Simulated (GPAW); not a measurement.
# Al4C3 (R-3m): the C K absorption edge, part 3 of 4

What does one-electron theory with a core hole give for the C K edge of Al4C3 (R-3m)?

GPAW 26.7.0; X-ray absorption from dipole matrix elements to empty bands, plane-wave PAW LDA.

So far. Step 4 (Spectrum without a core hole, C atom 6): Main maxima below 24 eV (height): 4.2 eV (0.89) and 8.1 eV (2.33). 

The database entry behind the starting cell is an old determination (1934), so it need not match the best structure at ambient conditions.

## 6. Spectrum with FCH, C atom 5

The holes are 6.7 Å apart. In GPAW the data set carries the hole's charge, so charge=0 means a charged cell and charge=-1 a neutral one. The excited electron is left out and a uniform background balances the charge. After the field has converged, empty bands are computed with the density fixed and the dipole matrix elements are summed.

xas.py reads:

```python
import numpy as np
from ase import Atoms
from ase.parallel import parprint, paropen
from gpaw import GPAW, PW, FermiDirac, Mixer, MixerDif, setup_paths
from gpaw.test import gen
setup_paths.insert(0, '.')
gen('C', name='fch1s', xcname='LDA', corehole=(1, 0, 1), write_xml=True)
from gpaw.mpi import world
world.barrier()

atoms = Atoms('Al16C12',
    cell=[[6.658, 0, 0],
     [3.329, -5.76599714, 0],
     [-3.329, 1.92199905, -8.32666667]],
    scaled_positions=[[0.293, 0.293, 0.879],
     [0.293, 0.793, 0.879],
     [0.793, 0.293, 0.879],
     [0.793, 0.793, 0.879],
     [0.707, 0.707, 0.121],
     [0.707, 0.207, 0.121],
     [0.207, 0.707, 0.121],
     [0.207, 0.207, 0.121],
     [0.128, 0.128, 0.384],
     [0.128, 0.628, 0.384],
     [0.628, 0.128, 0.384],
     [0.628, 0.628, 0.384],
     [0.872, 0.872, 0.616],
     [0.872, 0.372, 0.616],
     [0.372, 0.872, 0.616],
     [0.372, 0.372, 0.616],
     [0, 0, 0],
     [0, 0.5, 0],
     [0.5, 0, 0],
     [0.5, 0.5, 0],
     [0.217, 0.217, 0.651],
     [0.217, 0.717, 0.651],
     [0.717, 0.217, 0.651],
     [0.717, 0.717, 0.651],
     [0.783, 0.783, 0.349],
     [0.783, 0.283, 0.349],
     [0.283, 0.783, 0.349],
     [0.283, 0.283, 0.349]],
    pbc=True)
atoms.calc = calc = GPAW(legacy_gpaw=True, mode=PW(430), xc='LDA', setups={16: 'fch1s'},
    kpts={'size': (3, 3, 3), 'gamma': True}, occupations=FermiDirac(0.02),
    charge=0, mixer=Mixer(0.1, 5, 50), maxiter=150,
    convergence={'density': 0.0001}, txt='scf.txt')
energy = atoms.get_potential_energy() + calc.get_reference_energy()
ef = calc.get_fermi_level()
out = dict(energy=energy, fermi=ef, forces=atoms.get_forces().tolist())
parprint(f'all-electron energy {energy:.4f} eV, Fermi level {ef:.4f} eV')
ev = np.array([[calc.get_eigenvalues(k, s) for k in range(len(calc.get_ibz_k_points()))] for s in range(calc.get_number_of_spins())])
out['homo'], out['lumo'], out['counts'] = ev[ev < ef].max(), ev[ev > ef].min(), sorted(set((ev < ef).sum((0, 2)).tolist()))
out['filled'] = (ev[:, 0] < ef).sum(1).tolist()

from ase.units import Ha
from gpaw.xas import dipole_matrix_elements
nb = int(calc.get_number_of_electrons() / 2) + 192
top, nb = nb, nb + 8 + nb // 12
nscf = calc.fixed_density(kpts={'size': (3, 3, 3), 'gamma': True}, nbands=nb,
    convergence={'bands': top, 'eigenstates': 1e-5}, maxiter=60, txt='nscf.txt')
cell = atoms.cell.array
ops = [cell.T @ U.T @ np.linalg.inv(cell.T) for U in nscf.wfs.kd.symmetry.op_scc]
filled = [48]  # bands filled in the ground state, by spin
E = np.arange(-6, 34, 0.1)
fwhm = np.interp(E, [4, 25], [0.9, 3.5])
Y, X, zero, highest = 0, 0, 1e9, 1e9
for spin in range(nscf.get_number_of_spins()):
    wfs = nscf.wfs
    A = dipole_matrix_elements(wfs.setups[16])
    eps = np.zeros((wfs.kd.nibzkpts, nb))
    d = np.zeros((3, A.shape[1], wfs.kd.nibzkpts, nb), complex)
    for kpt in wfs.kpt_u:
        if kpt.s == spin and 16 in kpt.P_ani:
            eps[kpt.k] = kpt.eps_n * Ha
            d[:, :, kpt.k] = (kpt.weight * wfs.nspins / 2) ** 0.5 * np.inner(A, kpt.P_ani[16])
    world.sum(eps)
    world.sum(d)
    T = np.einsum('amkn,bmkn->abkn', d, d.conj()).real
    T = sum(np.einsum('ai,ijkn,bj->abkn', R, T, R) for R in ops) / len(ops)
    empty = np.ones_like(eps, bool) & (np.arange(nb) >= filled[spin])
    zero, highest = min(zero, eps[empty].min()), min(highest, eps[:, top - 1].min())
    lines = [(eps, T, empty)] if spin == 0 else lines + [(eps, T, empty)]
for eps, T, empty in lines:
    f = np.einsum('aakn->akn', T).reshape(3, -1)
    x = eps.ravel() - zero
    w = np.interp(x, E, fwhm) / 2.35482
    g = np.exp(-0.5 * ((E[:, None] - x) / w) ** 2) / (w * (2 * np.pi) ** 0.5)
    Y = Y + (f * empty.ravel()) @ g.T
    X = X + (f * ~empty.ravel()) @ g.T
out.update(E=E.round(2).tolist(), xas=Y.tolist(), xes=X.tolist(), zero=zero, valid=highest - zero, nk=len(eps), nb=nb)
for i in range(0, len(E), 10):
    parprint(f'{E[i]:7.2f}', *(f'{v:10.3e}' for v in Y[:, i]))
import json
with paropen('out.json', 'w') as f:
    json.dump(out, f)
```

Run with:

```console
OMP_NUM_THREADS=1 mpirun -n 4 gpaw python xas.py
```

Numbers of over 12 decimals in the logs are rounded to 6 here.

The log of the run:

```text
Input parameters:
  convergence: {density: 0.0001}
  kpts: {gamma: True,
         size: (3, 3, 3)}
  maxiter: 150
  mixer: {backend: pulay,
          beta: 0.1,
          method: separate,
          nmaxold: 5,
          weight: 50}
  mode: {ecut: 430.0,
         name: pw}
  occupations: {fixmagmom: False,
                name: fermi-dirac,
                width: 0.02}
  setups: {16: fch1s}

Initialize ...

[... PAW data sets ...]

Reference energy: -117178.880372  # eV

Spin-paired calculation

[... convergence settings ...]
Symmetries present (total): 4
  [... symmetry matrices ...]

27 k-points: 3 x 3 x 3 Monkhorst-Pack grid
10 k-points in the irreducible part of the Brillouin zone
       k-points in crystal coordinates                weights
   0:     0.00000000    0.00000000    0.00000000          1/27
   1:     0.00000000    0.00000000    0.33333333          2/27
   2:     0.00000000    0.33333333   -0.33333333          2/27
   3:     0.00000000    0.33333333    0.00000000          2/27
   4:     0.00000000    0.33333333    0.33333333          2/27
   5:     0.33333333   -0.33333333    0.00000000          4/27
   6:     0.33333333   -0.33333333    0.33333333          2/27
   7:     0.33333333    0.33333333   -0.33333333          4/27
   8:     0.33333333    0.33333333    0.00000000          4/27
   9:     0.33333333    0.33333333    0.33333333          4/27

Wave functions: Plane wave expansion
  Cutoff energy: 430.000 eV
  Number of coefficients (min, max): 6462, 6497
  Pulay-stress correction: 0.000000 eV/Ang^3 (de/decut=0.000000)
  Using FFTW library
  Wavefunction extrapolation:
    Improved wavefunction reuse through dual PAW basis

Occupation numbers: Fermi-Dirac:
  width: 0.0200  # eV

Eigensolver
   Davidson(niter=2)

Densities:
  Coarse grid: 45*45*45 grid
  Fine grid: 90*90*90 grid
  Total Charge: 1.000000

Density mixing:
  Method: separate
  Backend: pulay
  Linear mixing parameter: 0.1
  old densities: 5
  Width of damping distribution: 1.1
  Damping of long wavelength oscillations: 50

[... Hamiltonian set-up ...]
Number of atoms: 28
Number of atomic orbitals: 112
Number of bands in calculation: 62
Number of valence electrons: 96
Bands to converge: occupied

... initialized

Initializing position-dependent things.

Density initialized from atomic densities
Creating initial wave functions:
  62 bands from LCAO basis set

          C       C

            CAl     CAl
               Al      Al
          Al C    Al C

          C Al C  C Al C
             Al      Al
            C       C
          Al   Al Al   Al

            Al      Al

Atomic positions and initial magnetic moments

Positions:
   0 Al    -0.000000    0.000000   -7.319140    ( 0.0000,  0.0000,  0.0000)
   1 Al     1.664500   -2.882999   -7.319140    ( 0.0000,  0.0000,  0.0000)
   2 Al     3.329000    0.000000   -7.319140    ( 0.0000,  0.0000,  0.0000)
   3 Al     4.993500   -2.882999   -7.319140    ( 0.0000,  0.0000,  0.0000)
   4 Al     6.658000   -3.843998   -1.007527    ( 0.0000,  0.0000,  0.0000)
   5 Al     4.993500   -0.961000   -1.007527    ( 0.0000,  0.0000,  0.0000)
   6 Al     3.329000   -3.843998   -1.007527    ( 0.0000,  0.0000,  0.0000)
[...]
25 C      4.993500   -0.961000   -2.906007    ( 0.0000,  0.0000,  0.0000)
  26 C      3.329000   -3.843998   -2.906007    ( 0.0000,  0.0000,  0.0000)
  27 C      1.664500   -0.961000   -2.906007    ( 0.0000,  0.0000,  0.0000)

Unit cell:
           periodic     x           y           z      points  spacing
  1. axis:    yes    6.658000    0.000000    0.000000    45     0.1249
  2. axis:    yes    3.329000   -5.765997    0.000000    45     0.1249
  3. axis:    yes   -3.329000    1.921999   -8.326667    45     0.1850

  Lengths:   6.658000   6.658000   9.171134
  Angles:  111.283735 111.283735  60.000000

Effective grid spacing dv^(1/3) = 0.1519

iter:   1  -246.560715
iter:   2  -231.445870   -1.25  -0.51
iter:   3  -214.653267   -0.50  -0.61
iter:   4  -214.317894   -1.86  -1.03
iter:   5  -214.545919   -1.67  -1.14
iter:   6  -214.910316   -1.37  -1.43
iter:   7  -214.052034   -1.82  -1.38
iter:   8  -214.052917   -3.66  -2.13
iter:   9  -214.045171c  -3.73  -2.22
iter:  10  -214.050645c  -3.31  -2.50
iter:  11  -214.042930c  -4.08  -2.41
iter:  12  -214.042234c  -4.51  -2.89
iter:  13  -214.042234c  -5.42  -3.20
iter:  14  -214.042160c  -5.44  -3.36
iter:  15  -214.042149c  -6.02  -3.54
iter:  16  -214.042142c  -6.83  -3.70
iter:  17  -214.042140c  -7.10  -3.93
iter:  18  -214.042139c  -7.46c -4.17c

Converged after 18 iterations.

Dipole moment: (-0.000000, -0.000000, 0.000000) |e|*Ang

Energy contributions relative to reference atoms: (reference = -117178.880372)

Kinetic:       +183.605356
Potential:     -158.694559
External:        +0.000000
XC:            -238.881786
Entropy (-ST):   -0.000000
Local:           -0.071149
SIC:             +0.000000
--------------------------
Free energy:   -214.042139
Extrapolated:  -214.042139

Showing only first 2 kpts
 Kpt  Band  Eigenvalues  Occupancy
  0    46      7.13734    2.00000
  0    47      7.13734    2.00000
  0    48      7.83158    0.00000
  0    49      8.35752    0.00000

  1    46      7.10090    2.00000
  1    47      7.10091    2.00000
  1    48      8.01172    0.00000
[...]
Fermi level: 7.49408

Gap: 0.694 eV
Transition (v -> c):
  (s=0, k=0, n=47, [0.00, 0.00, 0.00]) -> (s=0, k=0, n=48, [0.00, 0.00, 0.00])
No difference between direct/indirect transitions

Forces in eV/Ang:
  0 Al    0.00000    0.00000   -0.11881
  1 Al    0.67124    0.38755    0.13950
  2 Al    0.00000   -0.77509    0.13950
  3 Al   -0.67124    0.38755    0.13950
  4 Al    0.00000   -0.00000    0.11881
  5 Al   -0.67124   -0.38755   -0.13950
  6 Al    0.00000    0.77509   -0.13950
[...]
25 C     0.11450    0.06610    0.20955
 26 C     0.00000   -0.13221    0.20955
 27 C    -0.11450    0.06610    0.20955
Scalar-relativistic atomic LDA calculation for C (Carbon, Z=6)
Core hole in 1s state (1s occupation: 1.0)
300 radial gridpoints.
|------------------------------------------------|
|------------------------------------------------|
[... the atom generator's iteration count ...]

Energy contributions:
-------------------------
Kinetic:      +26.191319
XC:            -3.250568
Potential:    -49.301465
-------------------------
Total:        -26.360713

state      eigenvalue         ekin         rmax
-----------------------------------------------
1s^1.0 :   -12.242791    17.075241        0.169
2s^2.0 :    -1.088966     2.357774        1.067
2p^2.0 :    -0.788324     2.200265        0.916
-----------------------------------------------
(units: Bohr and Hartree)

Generating PAW setup
Kinetic energy of the core from tauc = 17.083225
Cutoffs:
rc(s)=1.200
rc(p)=1.200
rc(d)=1.200
rc(vbar)=1.080
rc(comp)=1.200
rc(nct)=1.200

Kinetic energy of the core states: 17.075241
Charge: 1.0
Core electrons: 1.0
Valence electrons: 4.0
Pseudo-core charge: 0.009839
Shape function alpha=6.944
Pseudo-electron charge 3.948111
state    eigenvalue         norm
--------------------------------
2s(2) :    -1.088966     1.079442
*s    :    -0.088966
2p(2) :    -0.788324     0.889693
*p    :     0.211676
*d    :     0.000000
--------------------------------

Diagonalizing with gridspacing h=0.050

state   all-electron     PAW
-------------------------------
2s:      -1.088966    -1.089850
2p:      -0.788324    -0.789871
*d:                   -0.068511
*f:                   -0.014334
-------------------------------
<dir> UserWarning: Initial realspace grid (32,32,45) inconsistent with symmetries.
  warnings.warn(
<dir> UserWarning: Using symmetrized grid: (45,45,45).

  warnings.warn('Using symmetrized grid: ({},{},{}).\n'.format(*N_c))
<dir> UserWarning: Initial realspace grid (32,32,45) inconsistent with symmetries.
  warnings.warn(
<dir> UserWarning: Using symmetrized grid: (45,45,45).

  warnings.warn('Using symmetrized grid: ({},{},{}).\n'.format(*N_c))
<dir> UserWarning: Initial realspace grid (32,32,45) inconsistent with symmetries.
  warnings.warn(
<dir> UserWarning: Using symmetrized grid: (45,45,45).

  warnings.warn('Using symmetrized grid: ({},{},{}).\n'.format(*N_c))
<dir> UserWarning: Initial realspace grid (32,32,45) inconsistent with symmetries.
  warnings.warn(
<dir> UserWarning: Using symmetrized grid: (45,45,45).

  warnings.warn('Using symmetrized grid: ({},{},{}).\n'.format(*N_c))
all-electron energy -117392.9225 eV, Fermi level 7.4941 eV
[...]
31.00  7.976e-05  7.981e-05  1.004e-04
  32.00  6.800e-05  6.818e-05  9.199e-05
  33.00  5.494e-05  5.533e-05  8.118e-05
```

Run time: 5.1 min. Hardware: 4 MPI ranks of Intel Xeon Platinum 8559C (Emerald Rapids), shared host; peak memory 0.49 GiB; 20 min of CPU time.

The C K spectrum, C atom 5, full core hole (charged cell) (energy from the lowest empty level; intensity scaled to a mean of 1 over the first 20 eV; polarised curves are means over the symmetry-equivalent atoms):

```
E (eV)  isotropic  ε ⊥ c  ε ∥ c
 -2.00       0.00   0.00   0.00
 -1.25       0.00   0.00   0.00
 -0.50       0.00   0.00   0.00
  0.25       0.03   0.03   0.03
  1.00       0.46   0.55   0.27
  1.75       0.87   0.96   0.67
  2.50       2.36   2.37   2.34
  3.25       1.90   1.94   1.82
  4.00       1.64   1.26   2.40
  4.75       1.68   1.34   2.36
  5.50       2.27   2.58   1.64
  6.25       1.74   2.15   0.93
  7.00       1.25   1.60   0.54
  7.75       1.11   1.35   0.64
  8.50       0.84   0.89   0.74
  9.25       0.74   0.82   0.59
 10.00       0.66   0.71   0.56
 10.75       0.57   0.50   0.71
 11.50       0.44   0.35   0.64
 12.25       0.32   0.26   0.43
 13.00       0.27   0.22   0.38
 13.75       0.34   0.26   0.51
 14.50       0.50   0.40   0.71
 15.25       0.71   0.62   0.88
 16.00       0.87   0.83   0.96
 16.75       0.97   0.98   0.95
 17.50       1.04   1.10   0.92
 18.25       1.10   1.18   0.94
 19.00       1.10   1.17   0.97
 19.75       1.00   1.03   0.93
 20.50       0.83   0.84   0.80
 21.25       0.66   0.69   0.61
 22.00       0.54   0.58   0.45
 22.75       0.46   0.50   0.38
 23.50       0.41   0.43   0.37
 24.25       0.39   0.40   0.39
 25.00       0.40   0.39   0.40
 25.75       0.40   0.39   0.41
 26.50       0.39   0.38   0.40
 27.25       0.38   0.37   0.40
 28.00       0.37   0.36   0.39
```

Main maxima below 24 eV (height): 2.7 eV (2.55), 5.7 eV (2.31) and 18.7 eV (1.11). 

The hole costs E(hole) − E(ground) = 278.64 eV, and the lowest empty level of the hole cell on the spectrum's mesh lies at 7.83 eV, which puts the zero at 286.47 eV. One term is added: -6.67 eV, since the hole is spin-paired here and a spin-polarised one costs that much less in the free atom (computed apart). The photon energy is then 279.80 eV. The functional and the charged cell's background leave an error in such absolute values: in the free atom LDA prices this hole 2.9 eV below PBE (computed apart), and PBE is itself good to a few eV.

## 7. Spectrum with FCH, C atom 6

The holes are 6.7 Å apart. The excited electron is left out and a uniform background balances the charge. After the field has converged, empty bands are computed with the density fixed and the dipole matrix elements are summed.

Changes to xas.py since step 6:

```diff
@@ -43,3 +43,3 @@
     pbc=True)
-atoms.calc = calc = GPAW(legacy_gpaw=True, mode=PW(430), xc='LDA', setups={16: 'fch1s'},
+atoms.calc = calc = GPAW(legacy_gpaw=True, mode=PW(430), xc='LDA', setups={20: 'fch1s'},
     kpts={'size': (3, 3, 3), 'gamma': True}, occupations=FermiDirac(0.02),
@@ -69,3 +69,3 @@
     wfs = nscf.wfs
-    A = dipole_matrix_elements(wfs.setups[16])
+    A = dipole_matrix_elements(wfs.setups[20])
     eps = np.zeros((wfs.kd.nibzkpts, nb))
@@ -73,5 +73,5 @@
     for kpt in wfs.kpt_u:
-        if kpt.s == spin and 16 in kpt.P_ani:
+        if kpt.s == spin and 20 in kpt.P_ani:
             eps[kpt.k] = kpt.eps_n * Ha
-            d[:, :, kpt.k] = (kpt.weight * wfs.nspins / 2) ** 0.5 * np.inner(A, kpt.P_ani[16])
+            d[:, :, kpt.k] = (kpt.weight * wfs.nspins / 2) ** 0.5 * np.inner(A, kpt.P_ani[20])
     world.sum(eps)
```

The log of the run:

```text
Input parameters:
  convergence: {density: 0.0001}
  kpts: {gamma: True,
         size: (3, 3, 3)}
  maxiter: 150
  mixer: {backend: pulay,
          beta: 0.1,
          method: separate,
          nmaxold: 5,
          weight: 50}
  mode: {ecut: 430.0,
         name: pw}
  occupations: {fixmagmom: False,
                name: fermi-dirac,
                width: 0.02}
  setups: {20: fch1s}

Initialize ...

[...]
warnings.warn(
<dir> UserWarning: Using symmetrized grid: (45,45,45).

  warnings.warn('Using symmetrized grid: ({},{},{}).\n'.format(*N_c))
<dir> UserWarning: Using symmetrized grid: (45,45,45).

  warnings.warn('Using symmetrized grid: ({},{},{}).\n'.format(*N_c))
all-electron energy -117394.5777 eV, Fermi level 7.6732 eV
[...]
32.00  1.182e-04  1.173e-04  6.492e-05
  33.00  9.799e-05  9.739e-05  5.082e-05
[key lines of the parts left out:]
Converged after 19 iterations.
Dipole moment: (-0.601312, 0.347168, -0.068402) |e|*Ang
Free energy:   -215.697283
Fermi level: 7.67324
```

It took 5.1 min on 4 MPI ranks; peak memory 0.49 GiB.

The C K spectrum, C atom 6, full core hole (charged cell) (energy from the lowest empty level; intensity scaled to a mean of 1 over the first 20 eV; polarised curves are means over the symmetry-equivalent atoms):

```
E (eV)  isotropic  ε ⊥ c  ε ∥ c
  -2.0       0.00   0.00   0.00
  -1.5       0.00   0.00   0.00
  -1.0       0.00   0.00   0.00
  -0.5       0.01   0.00   0.02
   0.0       0.04   0.02   0.08
   0.5       0.18   0.12   0.30
   1.0       0.41   0.26   0.70
   1.5       0.64   0.48   0.96
   2.0       0.95   0.80   1.24
   2.5       1.03   0.88   1.33
   3.0       1.22   1.25   1.16
   3.5       1.22   1.30   1.06
   4.0       1.31   1.38   1.15
   4.5       1.39   1.46   1.27
   5.0       1.59   1.62   1.54
   5.5       1.73   1.72   1.75
   6.0       1.87   1.73   2.16
   6.5       2.25   2.02   2.69
   7.0       2.33   2.23   2.54
   7.5       1.88   1.93   1.78
   8.0       1.41   1.46   1.32
   8.5       1.15   1.13   1.20
   9.0       1.00   0.97   1.07
   9.5       0.90   0.91   0.89
  10.0       0.81   0.87   0.71
  10.5       0.72   0.81   0.55
  11.0       0.64   0.74   0.44
  11.5       0.58   0.69   0.37
  12.0       0.55   0.64   0.37
  12.5       0.53   0.58   0.42
  13.0       0.51   0.53   0.48
  13.5       0.49   0.47   0.54
  14.0       0.49   0.42   0.62
  14.5       0.52   0.42   0.72
  15.0       0.59   0.48   0.82
  15.5       0.69   0.59   0.89
  16.0       0.79   0.71   0.93
  16.5       0.87   0.82   0.97
  17.0       0.93   0.90   0.98
  17.5       0.97   0.96   0.99
  18.0       1.01   1.02   1.00
  18.5       1.05   1.06   1.01
  19.0       1.07   1.09   1.03
  19.5       1.07   1.08   1.05
  20.0       1.05   1.05   1.07
  20.5       1.03   1.00   1.09
  21.0       1.01   0.95   1.11
  21.5       0.99   0.93   1.12
  22.0       0.99   0.93   1.10
  22.5       0.98   0.95   1.06
  23.0       0.99   0.98   1.00
  23.5       0.99   1.03   0.92
  24.0       0.99   1.06   0.85
  24.5       0.97   1.07   0.78
  25.0       0.94   1.04   0.73
  25.5       0.89   0.99   0.69
  26.0       0.83   0.92   0.66
  26.5       0.76   0.84   0.62
  27.0       0.70   0.76   0.58
  27.5       0.64   0.69   0.54
```

Main maxima below 24 eV (height): 6.8 eV (2.37) and 19.3 eV (1.07). 

The hole costs E(hole) − E(ground) = 276.99 eV, and the lowest empty level of the hole cell on the spectrum's mesh lies at 8.57 eV, which puts the zero at 285.55 eV. With the free-atom term of -6.67 eV for this edge, the photon energy is 278.88 eV.

(Continued in part 4 of 4.)

[Banner, clock and machine lines of the logs are left out without a mark of their own.]

[Logs are printed without paths, hosts, clocks, repeated set-up lines and the standing remarks that a program may print on its own settings, such as how far it seeks lower states.]

[Hosts, paths, dates, database ids (printed as entryN), source tags and the programs' standing remarks are cut or masked in the printed files.]

[Lists of maxima count a maximum above −3 eV only where it reaches 4 % of the highest in the window and stands out from its surroundings by 2 % of it (1.5 % where it reaches 55 %); shoulders and weaker maxima are passed over, and of the rest the first, up to two pre-edge ones and the few strongest are named.]
